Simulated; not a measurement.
# The vacancy V_N in AlN (F-43m) at charge 0

Wanted: the geometry of V_N at charge 0 in AlN (F-43m), and the states that it brings. We take a cell of 54 host atoms with 1 N taken out.

Main program and level: unnamed code; plane-wave PAW DFT, r2SCAN; relaxation and single points of a defect supercell.

### Step 1. Starting point

The cell holds 53 atoms: 27 Al and 26 N. Its edges and angles: a = 8.991 Å, b = 8.991 Å, c = 8.991 Å, α = 60.0°, β = 60.0°, γ = 60.0°. It derives from AlN (space group F-43m). Nearest the centre at fractional (0.417, 0.417, 0.417): Al32 at 1.84 Å, Al28 at 1.84 Å, Al27 at 1.84 Å, Al44 at 1.84 Å, N24 at 3.00 Å, N16 at 3.00 Å, N10 at 3.00 Å, N12 at 3.00 Å.

Coordinates:

```xyz
53
Lattice="0.0000 6.3576 6.3576 6.3576 0.0000 6.3576 6.3576 6.3576 0.0000" Properties=species:S:1:pos:R:3 pbc="T T T"
Al    0.0000    0.0000    0.0000
N     1.0596    1.0596    1.0596
Al    2.1192    2.1192    0.0000
N     3.1788    3.1788    1.0596
Al    4.2384    4.2384    0.0000
N     5.2980    5.2980    1.0596
Al    2.1192    0.0000    2.1192
N     3.1788    1.0596    3.1788
Al    4.2384    2.1192    2.1192
N     5.2980    3.1788    3.1788
Al    6.3576    4.2384    2.1192
N     7.4172    5.2980    3.1788
Al    4.2384    0.0000    4.2384
N     5.2980    1.0596    5.2980
Al    6.3576    2.1192    4.2384
N     7.4172    3.1788    5.2980
Al    8.4768    4.2384    4.2384
N     9.5363    5.2980    5.2980
Al    0.0000    2.1192    2.1192
N     1.0596    3.1788    3.1788
Al    2.1192    4.2384    2.1192
N     3.1788    5.2980    3.1788
Al    4.2384    6.3576    2.1192
N     5.2980    7.4172    3.1788
Al    2.1192    2.1192    4.2384
N     3.1788    3.1788    5.2980
Al    4.2384    4.2384    4.2384
Al    6.3576    6.3576    4.2384
N     7.4172    7.4172    5.2980
Al    4.2384    2.1192    6.3576
N     5.2980    3.1788    7.4172
Al    6.3576    4.2384    6.3576
N     7.4172    5.2980    7.4172
Al    8.4768    6.3576    6.3576
N     9.5363    7.4172    7.4172
Al    0.0000    4.2384    4.2384
N     1.0596    5.2980    5.2980
Al    2.1192    6.3576    4.2384
N     3.1788    7.4172    5.2980
Al    4.2384    8.4768    4.2384
N     5.2980    9.5363    5.2980
Al    2.1192    4.2384    6.3576
N     3.1788    5.2980    7.4172
Al    4.2384    6.3576    6.3576
N     5.2980    7.4172    7.4172
Al    6.3576    8.4768    6.3576
N     7.4172    9.5363    7.4172
Al    4.2384    4.2384    8.4768
N     5.2980    5.2980    9.5363
Al    6.3576    6.3576    8.4768
N     7.4172    7.4172    9.5363
Al    8.4768    8.4768    8.4768
N     9.5363    9.5363    9.5363
```

Screening for the image-charge correction: ε∞ = 4.64, ε0 = 8.51, computed on the host (DFPT, PBEsol, on the r2SCAN cell), and a cell off the functional's own equilibrium shifts the ionic part.

The relaxed host is scaled by −3.0 % along all axes; the dielectric constants are those of the unstrained host.

The cell's shortest repeat is 9.0 Å.

The total moment is held at 1 μB.

### Step 2. Relaxing the atoms, r2SCAN

Random displacements of about 0.05 Å break the site symmetry at the start, so that the relaxation can reach a distorted minimum if there is one. Forces are taken at one point at (¼, ¼, ¼). The electron count is odd, so at least one spin is unpaired; this run locks the moment at 1 μB.

File q0_M1.relax/input.yaml:

```yaml
crystal:
  lattice:
    - [0.0, 2.11918806, 2.11918806]
    - [2.11918806, 0.0, 2.11918806]
    - [2.11918806, 2.11918806, 0.0]
  atoms:
    - { symbol: Al, position: [0.0, 0.0, 0.0] }
    - { symbol: "N", position: [0.25, 0.25, 0.25] }
  supercell: [3, 3, 3]
  defects: [{ vacancy: 27 }]
basis:
  ecutwfc: 500
  xc_grid: 2
hamiltonian:
  xc: r2scan
  pseudopotentials: { kind: paw, paw: { folder: soft_1 } }
kpoints:
  mp_grid: { grid: [1, 1, 1], shift: [0.25, 0.25, 0.25] }
magnetization:
  spin_polarized: true
  initial_magnetization: 1
  spin_locking: { lock_magnetization: hard }
scf:
  occupations: { method: fixed }
  max_iter: 100
output:
  forces: true
  charged_corrections: { epsilon: 4.64, static_epsilon: 8.51 }
relax:
  f_tol: 0.02
  max_steps: 80
  random_displacement: { amplitude: 0.05, seed: 7203 }
checkpoint:
  write: "../q0_M1.relax.run"
  compress: false
  write_wavefunctions: true
  write_every: 100000
```

Run with:

```bash
$ dft run input.yaml --threads 4 --pin off --max-ram 7536MiB --backend cpu --events-out ev --progress --plain --runs-dir out
```

Numbers of over 12 decimals in the logs are rounded to 6 here.

Output:

```text
[... repeated set-up lines and file paths are left out, and long positions are rounded to six places ...]
Warning: This run holds its total moment fixed (magnetization.spin_locking.lock_magnetization: hard) and mixes its density by anderson or broyden (scf.mixing.algorithm, typed or taken by auto). [...]
Engine: dft, aarch64-unknown-linux-gnu
Pseudopotentials: kind: paw
Pseudopotential: Al, paw, valence charge 3, recommended cutoff 500 eV (meta_gga), soft_1/Al.paw
Pseudopotential: N, paw, valence charge 5, recommended cutoff 500 eV (meta_gga), soft_1/N.paw
Functional definition: r2SCAN
  parameter k0 = 0.174
  parameter k1 = 0.065
  parameter a1 = 4.9479
  exchange = r2scan_x(k0 = k0, k1 = k1, a1 = a1)
  correlation = r2scan_c
Crystal: 53 atoms, lattice volume = 513.928 Å³
Basis set: ecut = 500 eV, 13107 PW (Γ), exchange–correlation on 144×144×144 points (8 copies of the dense FFT grid, shifted against one another)
Bands: 159, of which v1, the nominal top of the filled ones, is band 106 counted from 1 (105 counted from 0)
Symmetry: 1 space group operations
k-points: 1
Non-local potential: Al, projectors of the file, l = 0: 2, l = 1: 2, l = 2: 1
Non-local potential: N, projectors of the file, l = 0: 2, l = 1: 2, l = 2: 1
PAW form: soft (Blöchl's): semilocal exchange-correlation on the pseudo side does not see the compensation charge
PAW frozen core: Al, regenerated for the run's functional (the file was generated under x = pbe(κ = 0.804, μ = 0.219515), c = pbe(β = 0.066725))
PAW frozen core: N, regenerated for the run's functional (the file was generated under x = pbe(κ = 0.804, μ = 0.219515), c = pbe(β = 0.066725))
PAW one-centre angular grid: Al, 302 points (default); XC on 160 Gauss nodes
PAW one-centre angular grid: N, 302 points (default); XC on 160 Gauss nodes
Initial density: superposition of atomic densities (chi_scale 0.1, normalization cell, long waves kept (reshape's long-wave potential 0.18 eV rms))
Starting moments: Σ|m| = 1 μB on 53 of 53 sites
Initial wavefunctions: pseudopotential atomic-orbital guess
Functional: x = r2scan, c = r2scan; τ floored in thin density (d = 2e-4 eV/Å³)
SCF iter   1: F=—  HF=-24700.951762 eV  |F-HF|=—  |Δ(HF+E_count)|=         —  Δρ=7.54e-2 (↑7.43e-2 ↓7.54e-2)  dr2=1.35e2  dr2_τ=4.25e0  dr2_m=3.17e-2  M=1.000 μB ∫|m|=1.003 μB  β_m=1.20  ethr=3.10e-3  ⟨swp⟩=4.0  Hψ=1038  notcnv=0  defer=102
preconditioner: auto → Resta (q_TF=auto, 2.352 Å⁻¹)  ε∞=3.2  [insulator: Δε(μ)=0.372 eV  Ē_g=15.980 eV  n_scr=112 (ndim 8)  ℏωp=23.8 eV  f_vac=0.000  ε∞_Penn≈3.2]
spin=Collinear: Resta preconditioning applied to the charge; magnetization (m = ρ↑ − ρ↓) channel mixes plain (no charge-response kernel on spin).
SCF iter   2: F=—  HF=-24674.211232 eV  |F-HF|=—  |Δ(HF+E_count)|=    2.67e1  Δρ=3.90e-2 (↑3.90e-2 ↓3.88e-2)  dr2=3.72e1  dr2_τ=3.07e-1  dr2_m=2.17e-3  M=1.000 μB ∫|m|=1.106 μB  β_m=1.20  ethr=3.10e-3  ⟨swp⟩=3.0  Hψ=561  notcnv=0  defer=102  κ⁻¹=1.0e0(r=1)
SCF iter   3: F=—  HF=-24668.901377 eV  |F-HF|=—  |Δ(HF+E_count)|=    5.31e0  Δρ=1.84e-2 (↑1.84e-2 ↓1.84e-2)  dr2=4.24e0  dr2_τ=4.79e-2  dr2_m=5.79e-4  M=1.000 μB ∫|m|=1.175 μB  β_m=1.20  ethr=3.10e-3  ⟨swp⟩=3.0  Hψ=558  notcnv=0  defer=103  κ⁻¹=6.2e-2(r=2)
SCF iter   4: F=—  HF=-24669.362652 eV  |F-HF|=—  |Δ(HF+E_count)|=   4.61e-1  Δρ=1.24e-2 (↑1.24e-2 ↓1.24e-2)  dr2=1.56e0  dr2_τ=2.42e-2  dr2_m=1.48e-4  M=1.000 μB ∫|m|=1.175 μB  β_m=1.20  ethr=2.01e-3  ⟨swp⟩=2.0  Hψ=338  notcnv=0  defer=103  κ⁻¹=5.1e-3(r=3)
SCF iter   5: F=—  HF=-24669.560858 eV  |F-HF|=—  |Δ(HF+E_count)|=   1.98e-1  Δρ=1.42e-3 (↑1.39e-3 ↓1.42e-3)  dr2=2.47e-2  dr2_τ=6.76e-4  dr2_m=2.42e-4  M=1.000 μB ∫|m|=1.156 μB  β_m=1.20  ethr=7.40e-4  ⟨swp⟩=2.0  Hψ=228  notcnv=0  defer=103  κ⁻¹=4.6e-5(r=4)
SCF iter   6: F=—  HF=-24669.566241 eV  |F-HF|=—  |Δ(HF+E_count)|=   5.38e-3  Δρ=7.60e-4 (↑7.28e-4 ↓7.60e-4)  dr2=7.97e-3  dr2_τ=1.23e-4  dr2_m=1.12e-4  M=1.000 μB ∫|m|=1.146 μB  β_m=1.20  ethr=1.17e-5  ⟨swp⟩=3.0  Hψ=471  notcnv=0  defer=103  κ⁻¹=2.4e-5(r=5)
SCF iter   7: F=—  HF=-24669.569392 eV  |F-HF|=—  |Δ(HF+E_count)|=   3.15e-3  Δρ=3.73e-4 (↑3.73e-4 ↓3.20e-4)  dr2=2.17e-3  dr2_τ=1.73e-5  dr2_m=4.83e-5  M=1.000 μB ∫|m|=1.142 μB  β_m=1.20  ethr=3.78e-6  ⟨swp⟩=2.5  Hψ=434  notcnv=0  defer=103  κ⁻¹=9.5e-6(r=6)
SCF iter   8: F=—  HF=-24669.570048 eV  |F-HF|=—  |Δ(HF+E_count)|=   6.57e-4  Δρ=3.08e-4 (↑3.08e-4 ↓2.44e-4)  dr2=1.69e-3  dr2_τ=8.16e-6  dr2_m=2.35e-5  M=1.000 μB ∫|m|=1.142 μB  β_m=1.20  ethr=1.03e-6  ⟨swp⟩=2.0  Hψ=385  notcnv=0  defer=103  κ⁻¹=1.3e-6(r=7)
SCF iter   9: F=—  HF=-24669.570175 eV  |F-HF|=—  |Δ(HF+E_count)|=   1.27e-4  Δρ=1.83e-4 (↑1.83e-4 ↓1.82e-4)  dr2=7.54e-4  dr2_τ=7.38e-6  dr2_m=1.19e-6  M=1.000 μB ∫|m|=1.143 μB  β_m=1.20  ethr=8.01e-7  ⟨swp⟩=3.0  Hψ=409  notcnv=0  defer=103  κ⁻¹=4.9e-7(r=8)
SCF iter  10: F=—  HF=-24669.570124 eV  |F-HF|=—  |Δ(HF+E_count)|=   5.12e-5  Δρ=7.16e-5 (↑6.66e-5 ↓7.16e-5)  dr2=6.68e-5  dr2_τ=5.19e-7  dr2_m=1.07e-5  M=1.000 μB ∫|m|=1.143 μB  β_m=1.20  ethr=3.57e-7  ⟨swp⟩=2.5  Hψ=438  notcnv=0  defer=103  κ⁻¹=7.3e-7(r=8)
SCF iter  11: F=—  HF=-24669.570310 eV  |F-HF|=—  |Δ(HF+E_count)|=   1.86e-4  Δρ=5.63e-5 (↑5.63e-5 ↓3.39e-5)  dr2=3.98e-5  dr2_τ=3.91e-7  dr2_m=4.38e-6  M=1.000 μB ∫|m|=1.143 μB  β_m=1.20  ethr=3.16e-8  ⟨swp⟩=3.0  Hψ=519  notcnv=0  defer=103  κ⁻¹=7.9e-6(r=8)
SCF iter  12: F=—  HF=-24669.570349 eV  |F-HF|=—  |Δ(HF+E_count)|=   3.88e-5  Δρ=4.17e-5 (↑4.17e-5 ↓1.98e-5)  dr2=2.14e-5  dr2_τ=1.09e-7  dr2_m=2.20e-6  M=1.000 μB ∫|m|=1.143 μB  β_m=1.20  ethr=1.89e-8  ⟨swp⟩=3.0  Hψ=435  notcnv=0  defer=103  κ⁻¹=8.1e-7(r=8)
SCF iter  13: F=—  HF=-24669.570377 eV  |F-HF|=—  |Δ(HF+E_count)|=   2.83e-5  Δρ=1.49e-5 (↑1.49e-5 ↓1.30e-5)  dr2=3.15e-6  dr2_τ=3.89e-8  dr2_m=1.58e-7  M=1.000 μB ∫|m|=1.143 μB  β_m=1.20  ethr=4.74e-9  ⟨swp⟩=2.0  Hψ=925  notcnv=0  κ⁻¹=4.7e-5(r=8)
SCF iter  14: F=-24669.570379 eV  HF=-24669.570379 eV  |F-HF|=2.94e-7  |Δ(HF+E_count)|=   2.13e-6  Δρ=9.09e-6 (↑9.09e-6 ↓8.23e-6)  dr2=1.16e-6  dr2_τ=1.62e-8  dr2_m=1.72e-8  M=1.000 μB ∫|m|=1.142 μB  ethr=1.49e-9  ⟨swp⟩=4.0  Hψ=726  notcnv=0
SCF 1 converged in 14 iterations: F = -24669.570379 eV  dr2 = 1.16e-6
  greatest PAW one-centre occupation: 0.813 electrons in one spin orbital (limit 2), on the N atom at site 32 (counted from 0), in its partial waves of l = 0
relax step   1: F+E_penalty+E_count = -24669.57037889 eV  Δ(F+E_penalty+E_count) = +0.000e0 eV  max|allowed force component| = 2.176e0 eV/Å  Δτ_max = 0.0000 Å  (14 SCF iters, dr2 threshold 1.00e-5 eV, accepted)
[... the SCF cycles and remarks between the steps are left out from here to the last step ...]
[...]
SCF iter   2: F=—  HF=-24671.617805 eV  |F-HF|=—  |Δ(HF+E_count)|=   1.01e-3  Δρ=8.34e-4 (↑8.34e-4 ↓7.43e-4)  dr2=1.37e-2  dr2_τ=4.71e-5  dr2_m=6.17e-5  M=1.000 μB ∫|m|=1.179 μB  β_m=1.20  ethr=1.21e-5  ⟨swp⟩=2.5  Hψ=498  notcnv=0  defer=103  κ⁻¹=1.0e0(r=1)
SCF iter   3: F=—  HF=-24671.615567 eV  |F-HF|=—  |Δ(HF+E_count)|=   2.24e-3  Δρ=4.39e-4 (↑4.27e-4 ↓4.39e-4)  dr2=3.97e-3  dr2_τ=1.54e-5  dr2_m=3.68e-6  M=1.000 μB ∫|m|=1.177 μB  β_m=1.20  ethr=6.49e-6  ⟨swp⟩=2.5  Hψ=386  notcnv=0  defer=103  κ⁻¹=1.5e-1(r=2)
SCF iter   4: F=—  HF=-24671.615466 eV  |F-HF|=—  |Δ(HF+E_count)|=   1.01e-4  Δρ=2.19e-4 (↑1.77e-4 ↓2.19e-4)  dr2=6.40e-4  dr2_τ=4.20e-6  dr2_m=1.48e-5  M=1.000 μB ∫|m|=1.176 μB  β_m=1.20  ethr=1.88e-6  ⟨swp⟩=2.0  Hψ=385  notcnv=0  defer=103  κ⁻¹=1.2e-2(r=3)
SCF iter   5: F=—  HF=-24671.615849 eV  |F-HF|=—  |Δ(HF+E_count)|=   3.84e-4  Δρ=7.67e-5 (↑7.36e-5 ↓7.67e-5)  dr2=1.34e-4  dr2_τ=5.40e-7  dr2_m=6.21e-7  M=1.000 μB ∫|m|=1.177 μB  β_m=1.20  ethr=3.03e-7  ⟨swp⟩=3.0  Hψ=413  notcnv=0  defer=101  κ⁻¹=7.7e-4(r=4)
SCF iter   6: F=—  HF=-24671.615867 eV  |F-HF|=—  |Δ(HF+E_count)|=   1.77e-5  Δρ=3.48e-5 (↑3.04e-5 ↓3.48e-5)  dr2=1.48e-5  dr2_τ=1.17e-7  dr2_m=9.57e-7  M=1.000 μB ∫|m|=1.178 μB  β_m=1.20  ethr=6.36e-8  ⟨swp⟩=2.0  Hψ=381  notcnv=0  defer=97  κ⁻¹=3.3e-4(r=5)
SCF iter   7: F=—  HF=-24671.616184 eV  |F-HF|=—  |Δ(HF+E_count)|=   3.17e-4  Δρ=1.81e-5 (↑1.81e-5 ↓1.56e-5)  dr2=4.25e-6  dr2_τ=3.26e-8  dr2_m=2.91e-7  M=1.000 μB ∫|m|=1.178 μB  β_m=1.20  ethr=7.00e-9  ⟨swp⟩=2.0  Hψ=429  notcnv=0  defer=96  κ⁻¹=1.2e-4(r=6)
SCF iter   8: F=—  HF=-24671.616187 eV  |F-HF|=—  |Δ(HF+E_count)|=   2.85e-6  Δρ=1.04e-5 (↑1.04e-5 ↓9.57e-6)  dr2=1.63e-6  dr2_τ=1.13e-8  dr2_m=1.96e-8  M=1.000 μB ∫|m|=1.178 μB  β_m=1.20  ethr=2.02e-9  ⟨swp⟩=2.0  Hψ=404  notcnv=0  defer=96  κ⁻¹=1.4e-5(r=7)
SCF iter   9: F=—  HF=-24671.616187 eV  |F-HF|=—  |Δ(HF+E_count)|=   6.20e-7  Δρ=4.05e-6 (↑3.83e-6 ↓4.05e-6)  dr2=1.93e-7  dr2_τ=1.95e-9  dr2_m=5.19e-9  M=1.000 μB ∫|m|=1.178 μB  β_m=1.20  ethr=7.74e-10  ⟨swp⟩=2.0  Hψ=381  notcnv=0  defer=97  κ⁻¹=3.3e-6(r=8)
SCF iter  10: F=—  HF=-24671.616187 eV  |F-HF|=—  |Δ(HF+E_count)|=   1.90e-7  Δρ=1.85e-6 (↑1.83e-6 ↓1.85e-6)  dr2=4.56e-8  dr2_τ=3.94e-10  dr2_m=1.18e-9  M=1.000 μB ∫|m|=1.178 μB  β_m=1.20  ethr=4.74e-11  ⟨swp⟩=4.0  Hψ=747  notcnv=0  κ⁻¹=3.9e-6(r=8)
SCF iter  11: F=-24671.616187 eV  HF=-24671.616187 eV  |F-HF|=7.11e-9  |Δ(HF+E_count)|=   3.50e-8  Δρ=8.64e-7 (↑8.64e-7 ↓8.51e-7)  dr2=9.48e-9  dr2_τ=7.98e-11  dr2_m=1.04e-10  M=1.000 μB ∫|m|=1.178 μB  ethr=2.16e-11  ⟨swp⟩=3.0  Hψ=696  notcnv=0
SCF 7 converged in 11 iterations: F = -24671.616187 eV  dr2 = 9.48e-9
relax step   7: F+E_penalty+E_count = -24671.61618739 eV  Δ(F+E_penalty+E_count) = -2.235e-3 eV  max|allowed force component| = 1.945e-2 eV/Å  Δτ_max = 0.0091 Å  (11 SCF iters, accepted)
NSCF: frozen V_eff on 1 k-points
the band table was solved once a step of the walk had ended and its energy, with any forces and stress, was formed, with the checks that follow a solve (1826 applications of the Hamiltonian). They found nothing against the state; [...]
iter 1 solved again at ethr=4.50e-12 eV; its pass at ethr=3.10e-3 eV (dr2=9.50e-9 eV) is discarded
SCF iter   1: F=—  HF=-24671.616187 eV  |F-HF|=—  |Δ(HF+E_count)|=         —  Δρ=8.64e-7 (↑8.64e-7 ↓8.52e-7)  dr2=9.48e-9  dr2_τ=7.99e-11  dr2_m=1.04e-10  M=1.000 μB ∫|m|=1.178 μB  β_m=1.20  ethr=4.50e-12  ⟨swp⟩=1.0  Hψ=884  notcnv=0
SCF iter   2: F=-24671.616187 eV  HF=-24671.616187 eV  |F-HF|=4.43e-9  |Δ(HF+E_count)|=   3.86e-9  Δρ=6.36e-7 (↑6.34e-7 ↓6.36e-7)  dr2=5.58e-9  dr2_τ=3.83e-11  dr2_m=6.84e-12  M=1.000 μB ∫|m|=1.178 μB  ethr=4.49e-12  ⟨swp⟩=2.0  Hψ=537  notcnv=0
SCF 8 converged in 2 iterations: F = -24671.616187 eV  dr2 = 5.58e-9
NSCF: frozen V_eff on 1 k-points
the band table was solved once a step of the walk had ended and its energy, with any forces and stress, was formed, with the checks that follow a solve (1268 applications of the Hamiltonian). They found nothing against the state; [...]
SCF converged after 2 iterations
Stability not checked: this state was not tested for a lower state beside it, because the mixer in use, unlike msr1, does not test its closes by its own steps (another_mixer; see scf.mixing.algorithm and scf.lower_state_search)
Magnetization: 1.0000 μB (106.0000 up, 105.0000 down)
Absolute magnetization: 1.1848 μB (∫|ρ↑−ρ↓|, with the PAW one-centre terms)
Spin contamination: 0.0160 ħ² per cell (⟨S²⟩ above its minimum at these occupations)
Per-site moments (μB) at R_I (Å): [(0.000502449, 0.755663), (0.000637721, 0.755518), (0.00118261, 0.755518), [... 50 left out ...]
Free energy (F): -24671.616187 eV
Harris-Foulkes:  -24671.616187 eV  (|F-HF|=4.43e-9)
Internal energy: -24671.616187 eV  (E = F + TS)
E sigma→0 (E₀):  -24671.616187 eV
Fermi energy:    11.148786 (↑ 11.148786, ↓ 7.626533) eV
--- Per-component energies (eV) ---
  E_band       = 466.123235
  E_kinetic    = 4236.237908
  E_local      = -5453.371874  (includes V_loc(G=0)·N_el)
  E_nonlocal   = 1164.641933
  E_hartree    = 2076.189556
  E_xc         = -2569.424878
  E_vxc        = -3135.975275  (∫ρ·V_xc dr)
  E_paw        = -16222.512884  (= ΣΔE_a)
  E_vpaw       = -662.993481  (= ΣTr[D̂ρ^β])
  E_aug_tail   = -0.000093  (compensation charges beyond the density's cutoff)
  E_vtau       = 165.204847  (kinetic-family band-sum trace: ∫τ·v_τ [+ j·A + Jᵃ·Aᵃ] dr)
  E_ewald      = -7900.984252
  E_core_change = -2.391603  (= ΣΔE_core)
  E_smearing   = -0.000000  (= −TS)
  E_closure    = 0.000000  (closes the sum)
  Σ components = -24671.616187   (vs F -24671.616187, Δ=0.00e0)
--- Forces (eV/Å), atoms counted from 1 ---
  atom   1  Al     0.00182941    -0.00227992     0.00246291
  atom   2  N      0.00269429    -0.00497602     0.00063798
  [... 7 atoms left out ...]
  atom  10  N      0.00182129     0.00344498     0.00355500
  [... 11 atoms left out ...]
  atom  22  N     -0.00601937    -0.00079107    -0.01599749
  [... 3 atoms left out ...]
  atom  26  N     -0.00283332    -0.01264400     0.00107433
  atom  27  Al    -0.01212159     0.00977212     0.01061718
  atom  28  Al    -0.00567380     0.00964601     0.00406760
  [... 2 atoms left out ...]
  atom  31  N     -0.00200404     0.00274879    -0.00162383
  atom  32  Al    -0.00717081    -0.00056622     0.00941462
  [... 6 atoms left out ...]
  atom  39  N     -0.00423410     0.01029184     0.00163183
  [... 3 atoms left out ...]
  atom  43  N     -0.00567419     0.00162555     0.00731688
  atom  44  Al     0.00229256    -0.01645706    -0.01944170
  [... 9 atoms left out ...]
  max |Σ_I F_I| component: 9.82e-3 eV/Å
--- Band table (eV) ---
  k-point 0 ↑: bands = ["-8.5456", "-7.7300", "-7.3084", "-7.2840", [... 151 left out ...] "19.4743", "19.9345", "19.9667", "20.0057"]
  k-point 0 ↓: bands = ["-8.5280", "-7.7123", "-7.2864", "-7.2659", [... 151 left out ...] "19.5043", "19.9921", "20.0216", "20.0642"]
--- Relaxed structure (7 steps of the walk, 6 accepted, 0 SCFs on fresh bases) ---
  F+E_penalty+E_count = -24671.61618739 eV   max|allowed force component| = 1.945e-2 eV/Å
  atoms:
    - { symbol: Al, position: [0.000289, -0.000526, -0.000895] }
    - { symbol: N, position: [0.084107, 0.082905, 0.082534] }
    [... 7 atoms left out ...]
    - { symbol: N, position: [0.091013, 0.414411, 0.414015] }
    [... 11 atoms left out ...]
    - { symbol: N, position: [0.417269, 0.079807, 0.417526] }
    [... 3 atoms left out ...]
    - { symbol: N, position: [0.417242, 0.417940, 0.079352] }
    - { symbol: Al, position: [0.345228, 0.328883, 0.328436] }
    - { symbol: Al, position: [0.332869, 0.346239, 0.659118] }
    [... 2 atoms left out ...]
    - { symbol: N, position: [0.416501, 0.745461, 0.089985] }
    - { symbol: Al, position: [0.332882, 0.659519, 0.345849] }
    [... 6 atoms left out ...]
    - { symbol: N, position: [0.750390, 0.081676, 0.418678] }
    [... 3 atoms left out ...]
    - { symbol: N, position: [0.750400, 0.419120, 0.081241] }
    - { symbol: Al, position: [0.657719, 0.331925, 0.331475] }
    [... 9 atoms left out ...]
```

Run time: 2.1 min. Hardware: 4 threads of Arm Neoverse V2, shared host; peak memory 1.7 GiB.

Step by step:

```tsv
step	energy less that of the first step (eV)	largest force component (eV/Å)
1	0.0000	2.1763
2	-1.3908	1.2234
3	-1.7611	1.7070
4	-2.0318	0.1508
5	-2.0436	0.0607
6	-2.0031	0.4124
7	-2.0458	0.0194
```

Relaxation step 6 was tried and not accepted.

The atoms that moved most (Å, from the sites as typed, ahead of the random displacement, the mean shift of all atoms taken out):

```tsv
atom	dx	dy	dz	length
Al32	0.041	0.075	-0.052	0.100
Al28	0.041	-0.052	0.075	0.100
Al44	-0.014	-0.070	-0.070	0.100
Al27	-0.053	0.043	0.043	0.081
N31	0.020	0.040	-0.034	0.056
N24	0.020	-0.034	0.040	0.056
N45	-0.014	-0.036	-0.035	0.052
N10	-0.024	0.031	0.030	0.050
```

The largest force component ends at 0.0194 eV/Å, within the tolerance of 0.02 eV/Å. The energy fell by 2.05 eV, counted from the randomly displaced start.

The atoms nearest to the centre after the run:

```tsv
atom	distance (Å)
Al44	1.771
Al28	1.782
Al32	1.785
Al27	1.819
N24	2.943
N31	2.947
N10	2.950
N45	2.951
N12	2.998
N16	2.999
N39	3.006
N43	3.008
```

(Continued in part 2 of 2.)

[Logs are printed without paths, hosts, clocks, repeated set-up lines and the standing remarks that a program may print on its own settings, such as how far it seeks lower states.]

[Hosts, paths, dates, database ids (printed as entryN), source tags and the programs' standing remarks are cut or masked in the printed files.]

[A defect's name tells the site on which it was built; relaxed atoms can leave that site.]

[For some hosts the program warned that the k-mesh of the response run may be too coarse for force constants and the static dielectric constant; such warnings are not shown here.]
